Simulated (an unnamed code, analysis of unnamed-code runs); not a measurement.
# OV in C (Fd-3m), charge +1, part 2 of 2

One charge state (+1) of a complex in C (Fd-3m), run in a cell of 64 host atoms with 1 site emptied and 1 O put on a site of the host.

unnamed code; plane-wave PAW DFT, r2SCAN; relaxation and single points of a defect supercell at fixed charge in a uniform background.

So far: The structure; Geometry, r2SCAN.

### Step 3. Single point

Level of this step: plane-wave PAW DFT, r2SCAN; single point of a charged defect supercell on the structure relaxed with r2SCAN (unnamed code).

Defect states can disperse in a cell of this size, so the energy is taken again at a 2×2×2 shifted mesh, on the relaxed structure. This run also reports how far each state near the gap is spread, and the spin density at the nuclei.

The sampling is now a 2×2×2 shifted mesh.

qp1_M1.point/input.yaml

```yaml
crystal:
  checkpoint: "../qp1_M1.relax_smeared.run"
  host: checkpoint
total_charge: 1
basis:
  ecutwfc: 500
  xc_grid: 2
hamiltonian:
  xc: r2scan
kpoints:
  mp_grid: { grid: [2, 2, 2], shift: [0.5, 0.5, 0.5] }
magnetization:
  spin_polarized: true
  initial_magnetization: 1
  spin_locking: { lock_magnetization: hard }
scf:
  occupations: { method: fermi_dirac, width: 0.01 }
  max_iter: 100
output:
  forces: true
  eigenvalues: true
  charged_corrections:
    epsilon: 5.87
    static_epsilon: 5.87
    defect_position: [0.5, 0.5, 0.5]
  eigenstates: { localisation: true }
  populations: true
  efg: {}
  band_densities: [{ bands: [v1, v1] }, { bands: [c1, c1] }]
  write_density: true
  write_potential: true
  volumetric_format: npy
checkpoint:
  read: "../qp1_M1.relax_smeared.run"
  write: "../qp1_M1.point.run"
  compress: false
  write_wavefunctions: false
  write_every: 100000
```

Launch:

```console
$ dft run input.yaml --threads 4 --pin off --max-ram 8478MiB --backend cpu --events-out ev --progress --plain --runs-dir out
```

Numbers of over 12 decimals in the logs are rounded to 6 here.

The log of the run:

```text
[...]
crystal.checkpoint: the structure is that of <dir>, a `relax` run, at its step 7: its result, under r2scan at a charge of 1 e; 63 atoms read, 0 with a starting moment; crystal.structure_sha256 for this input is
[...]
Crystal: 63 atoms, lattice volume = 361.023 Å³
Basis set: ecut = 500 eV, 9093 PW (Γ), exchange–correlation on 108×108×108 points (8 copies of the dense FFT grid, shifted against one another)
Bands: 190, of which v1, the nominal top of the filled ones, is band 127 counted from 1 (126 counted from 0)
Symmetry: 1 space group operations
[...]
k-points: 4 of 8 (time reversal used)
[...]
Stability of the state it starts from, as read at its close in the collinear treatment: not read, because the mixer in use, unlike msr1, does not test its closes by its own steps (another_mixer); its run was given moments
Starting moments: Σ|m| = 1 μB on 63 of 63 sites; this step starts from the density that it was given
[...]
SCF iter  10: F=-16170.569827 eV  HF=-16170.569827 eV  |F-HF|=4.37e-8  |Δ(HF+E_count)|=   9.59e-8  Δρ=2.29e-6 (↑2.29e-6 ↓2.29e-6)  dr2=3.95e-8  dr2_τ=5.36e-10  dr2_m=5.58e-10  M=1.000 μB ∫|m|=2.496 μB  ethr=3.95e-11  ⟨swp⟩=12.2  Hψ=9452  notcnv=0
SCF 1 converged in 10 iterations: F = -16170.569827 eV  dr2 = 3.95e-8
[...]
this state was not tested for a lower state beside it, because the mixer in use, unlike msr1, does not test its closes by its own steps (another_mixer; see scf.mixing.algorithm and scf.lower_state_search)
SCF converged after 10 iterations
Magnetization: 1.0000 μB (127.0000 up, 126.0000 down)
Absolute magnetization: 2.4975 μB (∫|ρ↑−ρ↓|, with the PAW one-centre terms)
[...]
Per-site moments (μB) at R_I (Å): [(-0.000196046, 0.635117), (-0.00168388, 0.634478), (0.00107778, 0.633831), [... 60 left out ...]
Free energy (F): -16170.569827 eV
[...]
Internal energy: -16170.569827 eV  (E = F + TS)
E sigma→0 (E₀):  -16170.569827 eV
Fermi energy:    14.471588 (↑ 14.473365, ↓ 13.901827) eV
[...]
--- Forces (eV/Å), atoms counted from 1 ---
  atom   1  C     -0.01512848     0.01888879    -0.01915694
  atom   2  C      0.01867963    -0.00949747    -0.02407550
  [... 13 atoms left out ...]
  atom  16  O      0.12491314     0.14914490    -0.15276571
  [... 2 atoms left out ...]
  atom  19  C     -0.24186570     0.09993651    -0.25074894
  [... 3 atoms left out ...]
  atom  23  C      0.32359043    -0.17628670     0.17775326
  [... 4 atoms left out ...]
  atom  28  C     -0.24319108     0.25200319    -0.10174182
  [... 9 atoms left out ...]
  atom  38  C     -0.17030686     0.07051409     0.09947125
  [... 5 atoms left out ...]
  atom  44  C      0.15407948    -0.10149501    -0.15035602
  [... 5 atoms left out ...]
  atom  50  C      0.09025229     0.15149175    -0.15186629
  [... 6 atoms left out ...]
  atom  57  C     -0.05014128     0.11268255    -0.01108693
  atom  58  C      0.15338534     0.14914407     0.10049333
  [... 1 atom left out ...]
  atom  60  C     -0.17128634    -0.09900411    -0.07096527
  [... 3 atoms left out ...]
  max |Σ_I F_I| component: 6.53e-3 eV/Å
--- PAW observables at the nuclei: V_zz in 10²¹ V/m², potentials from the cell's mean, atoms counted from 1 ---
  [... 30 lines on atoms farther from the defect left out ...]
  atom  16  O  V_zz =   -20.065791   η = 0.0045   by run symmetry: allowed
            electrostatic potential = -623.709730 V   contact ρ = 2153.041045 e/Å³   contact ρ_s (e/Å³): all electrons +0.037565, valence +0.049483
  [... 4 lines on atoms farther from the defect left out ...]
  atom  19  C  V_zz =    +0.506362   η = 0.7787   by run symmetry: allowed
[...]
atom  23  C  V_zz =    +1.920944   η = 0.1846   by run symmetry: allowed
[...]
atom  28  C  V_zz =    +0.507053   η = 0.7764   by run symmetry: allowed
[...]
atom  38  C  V_zz =    +0.479442   η = 0.1442   by run symmetry: allowed
[...]
atom  44  C  V_zz =    +0.449179   η = 0.8712   by run symmetry: allowed
[...]
atom  50  C  V_zz =    +0.515187   η = 0.5916   by run symmetry: allowed
[...]
atom  57  C  V_zz =    -0.589194   η = 0.5852   by run symmetry: allowed
[...]
atom  58  C  V_zz =    +0.448711   η = 0.8730   by run symmetry: allowed
[...]
atom  60  C  V_zz =    +0.478762   η = 0.1453   by run symmetry: allowed
[...]
--- Charged-cell corrections in eV (Makov–Payne, q = +1.000 e, ε = 5.870) ---
[...]
E_corr1          = +0.488739  (monopole, q²α_M/2εL)
[...]
--- Band table (eV; the first three rows and the last of 8) ---
[...]
[... further k-points left out ...]
--- Löwdin populations: 63 sites ---
  site symbol       q [e]    m [muB]
     0      C      3.9748    -0.0005
     1      C      3.9723    -0.0032
  [... 13 atoms left out ...]
    15      O      6.1616     0.0044
  [... 2 atoms left out ...]
    18      C      3.9700     0.0266
  [... 3 atoms left out ...]
    22      C      3.9897    -0.5340
  [... 4 atoms left out ...]
    27      C      3.9701     0.0266
  [... 9 atoms left out ...]
    37      C      4.0217     0.7028
  [... 5 atoms left out ...]
    43      C      3.9718    -0.0338
  [... 5 atoms left out ...]
    49      C      3.9667     0.0225
  [... 6 atoms left out ...]
    56      C      3.9695    -0.0296
    57      C      3.9718    -0.0338
  [... 1 atom left out ...]
    59      C      4.0216     0.7030
  [... 3 atoms left out ...]
  spilling = 0.004126 (of n_electrons = 253.000000)
--- Band densities, each state counted as filled ---
  window                                       electrons  max residual (eV)  cut levels
  bands: [v1, v1]                    1.000000 + 1.000000             5.0e-4           0
  bands: [c1, c1]                    1.000000 + 1.000000             4.4e-4           0
```

Run time: 77 s. Hardware: 4 threads of Arm Neoverse V2, shared host; peak memory 2.2 GiB; 4.8 min of CPU time.

Under r2SCAN at a 2×2×2 shifted mesh the largest force component on this structure is 0.32 eV/Å, so it isn't at rest in these settings.

From eigenstates.tsv, first k-point; energies on the run's zero. The participation number counts the atoms that a state is spread over, of 63; bands count from 0.

| spin | band | energy (eV) | occupation | participation | largest share on | share |
| --- | --- | --- | --- | --- | --- | --- |
| down | 120 | 10.879 | 1.00 | 51.6 | C35 | 0.04 |
| down | 121 | 10.901 | 1.00 | 49.9 | C1 | 0.05 |
| down | 122 | 11.048 | 1.00 | 53.6 | C51 | 0.03 |
| down | 123 | 11.864 | 1.00 | 32.0 | C23 | 0.13 |
| down | 124 | 12.050 | 1.00 | 57.8 | C48 | 0.03 |
| down | 125 | 12.820 | 1.00 | 14.1 | C23 | 0.23 |
| down | 126 | 15.213 | 0.00 | 7.0 | C60 | 0.33 |
| down | 127 | 15.973 | 0.00 | 5.6 | C38 | 0.39 |
| down | 128 | 16.427 | 0.00 | 11.9 | C27 | 0.16 |
| down | 129 | 18.015 | 0.00 | 14.5 | C12 | 0.18 |
| down | 130 | 18.274 | 0.00 | 26.0 | O16 | 0.11 |
| up | 121 | 10.892 | 1.00 | 48.4 | C1 | 0.05 |
| up | 122 | 11.038 | 1.00 | 53.6 | C51 | 0.03 |
| up | 123 | 11.781 | 1.00 | 33.6 | C38 | 0.12 |
| up | 124 | 12.046 | 1.00 | 55.9 | C23 | 0.03 |
| up | 125 | 12.496 | 1.00 | 20.4 | C60 | 0.18 |
| up | 126 | 13.546 | 1.00 | 6.7 | C60 | 0.27 |
| up | 127 | 15.340 | 0.00 | 4.2 | C23 | 0.47 |
| up | 128 | 16.371 | 0.00 | 10.8 | C27 | 0.16 |
| up | 129 | 17.996 | 0.00 | 14.1 | C12 | 0.18 |
| up | 130 | 18.267 | 0.00 | 26.2 | O16 | 0.11 |
| up | 131 | 18.494 | 0.00 | 54.6 | O16 | 0.04 |

Under r2SCAN at the first k-point of a 2×2×2 shifted mesh, the highest filled state is spin up, spread over 7 of 63 atoms, and the lowest empty one, 1.67 eV above it, is spin down, spread over 7 of 63 atoms.

Löwdin populations of the atoms near the centre, and their excess over far atoms of the same element, which can also hold differences between inequivalent host sites (the log counts sites from 0):

| atom | distance from the centre (Å) | electrons | excess |
| --- | --- | --- | --- |
| C23 | 1.64 | 3.990 | 0.016 |
| C60 | 1.67 | 4.022 | 0.048 |
| O16 | 1.67 | 6.162 | - |
| C38 | 1.68 | 4.022 | 0.048 |
| C28 | 2.48 | 3.970 | -0.003 |
| C19 | 2.48 | 3.970 | -0.003 |
| C58 | 2.49 | 3.972 | -0.002 |
| C44 | 2.49 | 3.972 | -0.002 |

The largest moments in the atoms' spheres: C60 0.30, C38 0.30, C23 -0.21, C61 0.03, C37 0.03, C63 0.02 μB.

Spin density in the ac plane at fractional y = 0.500, through the centre, with atoms of C within 0.45 Å of it.

Ten even steps from '_' (-0.075 e/Å³) to '@' (0.086 e/Å³), each cell a mean:
```
++======================================
================================++======
================================++++====
================================++++++==
========================================
====================++++==----==========
==================++**####++--==========
==================++**@@@@##============
====================**%%%%##++==========
==============------++**##**++==========
============--::..::==##%%**++==========
============--..__..++%%@@##++==========
==========++==::__::++%%@@**============
==========++++==----++****==--==========
==========++++++==========------========
================================++++====
======--========================++++++==
================================++++====
========================================
======================================++
```
Columns run along a (7.1 Å), rows up along c (7.1 Å). Atoms in or near the plane, at fractional coordinates: C at (0.00, 0.00), C at (0.25, 0.25), C at (0.00, 0.50), C at (0.24, 0.76), C at (0.50, 0.00), C at (0.75, 0.25), C at (0.75, 0.75).

Electrostatic potential energy in the ac plane at fractional y = 0.500, through the centre, with atoms of C within 0.45 Å of it. With pseudopotentials it is smooth inside the atoms' cores, unlike the true potential.

Ten even steps from '_' (-58 eV) to '@' (17 eV), each cell a mean:
```
..==%%@@@@@@@@@@##::..==%%@@@@@@@@@@##::
**%%%%@@@@@@@@@@%%##**%%%%@@@@@@@@@@%%##
@@@@%%%%%%##%%%%@@@@@@@@@@%%%%%%%%@@@@@@
@@@@%%##----**%%@@@@@@@@@@%%++==**%%@@@@
@@@@%%**____--%%@@@@@@@@@@**..__==%%@@@@
@@@@@@##::..++%%@@@@@@@@@@##::..++%%@@@@
@@@@%%%%####%%@@@@@@@@@@@@%%##**%%%%@@@@
%%%%%%%%@@@@@@@@@@@@@@@@@@@@@@@@@@@@%%%%
--**%%@@@@@@@@@@@@@@@@@@@@@@@@@@@@@@%%==
__--%%@@@@@@@@@@@@@@@@@@@@@@@@@@@@@@**..
..==%%@@@@@@@@@@@@@@@@@@@@@@@@@@@@@@##::
**%%%%@@@@@@@@@@@@@@@@@@@@@@@@@@@@@@%%##
@@@@@@%%%%%%%%@@@@@@@@@@@@@@%%%%%%%%@@@@
@@@@@@%%==--++%%@@@@@@@@@@%%==--**%%@@@@
@@@@@@##..__--%%@@@@@@@@@@**..__--%%@@@@
@@@@@@##--..==%%@@@@@@@@@@##::..++%%@@@@
@@@@@@%%####%%%%@@@@@@@@@@%%##**%%%%@@@@
%%%%@@@@@@@@@@@@%%%%%%%%%%@@@@@@@@@@%%%%
--**%%@@@@@@@@@@%%==--**%%@@@@@@@@@@%%==
__--%%@@@@@@@@@@**..__--%%@@@@@@@@@@**..
```
Columns run along a (7.1 Å; values clipped at the 3rd and 97th percentile), rows up along c (7.1 Å). Atoms in or near the plane, at fractional coordinates: C at (0.00, 0.00), C at (0.25, 0.25), C at (0.00, 0.50), C at (0.24, 0.76), C at (0.50, 0.00), C at (0.75, 0.25), C at (0.75, 0.75).

Valence density in the ac plane at fractional y = 0.500, through the centre, with atoms of C within 0.45 Å of it. It is the smooth field of the valence electrons, not physical close to the nuclei.

Ten even steps from '0' (0.1 e/Å³) to '9' (1.7 e/Å³), each cell a mean:
```
97310002599731000259
54321112455431111235
22234433222223333222
01258973100125786310
00269973000026998310
00269752000025997310
11245421000013565311
43322111000011222233
86310000000000001247
98410000000000000269
97310000000000000259
54321111000011111245
22233432100012333322
00247873100024786310
00159984100025998310
00258974100025997310
11235543211124554321
43222222334332222233
86310002478631001247
98410002599841000259
```
Columns run along a (7.1 Å), rows up along c (7.1 Å). Atoms in or near the plane, at fractional coordinates: C at (0.00, 0.00), C at (0.25, 0.25), C at (0.00, 0.50), C at (0.24, 0.76), C at (0.50, 0.00), C at (0.75, 0.25), C at (0.75, 0.75).

From the caveats of place-levels on the r2SCAN run of this state at a 2×2×2 shifted mesh, each cut to its opening words:

- charge +1 (1 μB): it parts from the run at its places by a charge that spreads by about 1.4 Å along one vector (1.2 Å or more is wide), by its potential at epsilon 5.87, taken [...]
- charge +1 (1 μB): flagged: stability check not made

### Step 4. Results

```json
{
  "charge": "+1",
  "total moment": "1.00 μB, locked in the input",
  "energy gained in the first finished relaxation of this state as set up": "4.92 eV, from the randomly displaced start",
  "largest displacement from the ideal sites": "0.14 Å",
  "atoms nearest to the centre": "C 1.64, C 1.67, O 1.67, C 1.68, C 2.48, C 2.48, C 2.49, C 2.49, C 2.51, C 2.51, C 2.51, C 2.51, C 2.52 Å",
  "correction by place-levels, image charge and alignment (r2SCAN)": "0.04 eV",
  "highest filled state at the first k-point": "spin up, spread over 7 of 63 atoms",
  "lowest empty state at the first k-point": "1.67 eV above it, spin down, spread over 7 of 63 atoms"
}
```

At charge +1 the cell relaxes by 4.92 eV from its start (a figure that depends in part on that start) in its first finished relaxation; after the last one (r2SCAN) atoms stand up to 0.14 Å from the ideal sites; at the first k-point the highest filled state is spread over 7 of 63 atoms and the lowest empty one lies 1.67 eV above it. place-levels (r2SCAN) holds charge +1 at 1 μB, and puts (+1/0) at 1.34 eV above the valence top, with a gap of 4.36 eV. The energy fell by 4.918 eV from the randomly displaced start; against the sites as typed, C60 ends farthest off, by 0.14 Å, once the mean shift is taken out. Against a neutral run at the same places, place-levels reads the difference in charge as wide (1.36 Å where it is widest against the cell, wide from 1.23 Å); the carrier so read can be that of either run. Limits: the images are only 7.1 Å apart; r2SCAN makes the gap too small and tends to spread out bound carriers; force components of up to 0.32 eV/Å remain in a run at the final settings.

[Logs are printed without paths, hosts, clocks, repeated set-up lines and the standing remarks that a program may print on its own settings, such as how far it seeks lower states.]

[Hosts, paths, dates, database ids (printed as entryN), source tags and the programs' standing remarks are cut or masked in the printed files.]

[A defect's name tells the site on which it was built; relaxed atoms can leave that site.]

[For some hosts the program warned that the k-mesh of the response run may be too coarse for force constants and the static dielectric constant; such warnings are not shown here.]
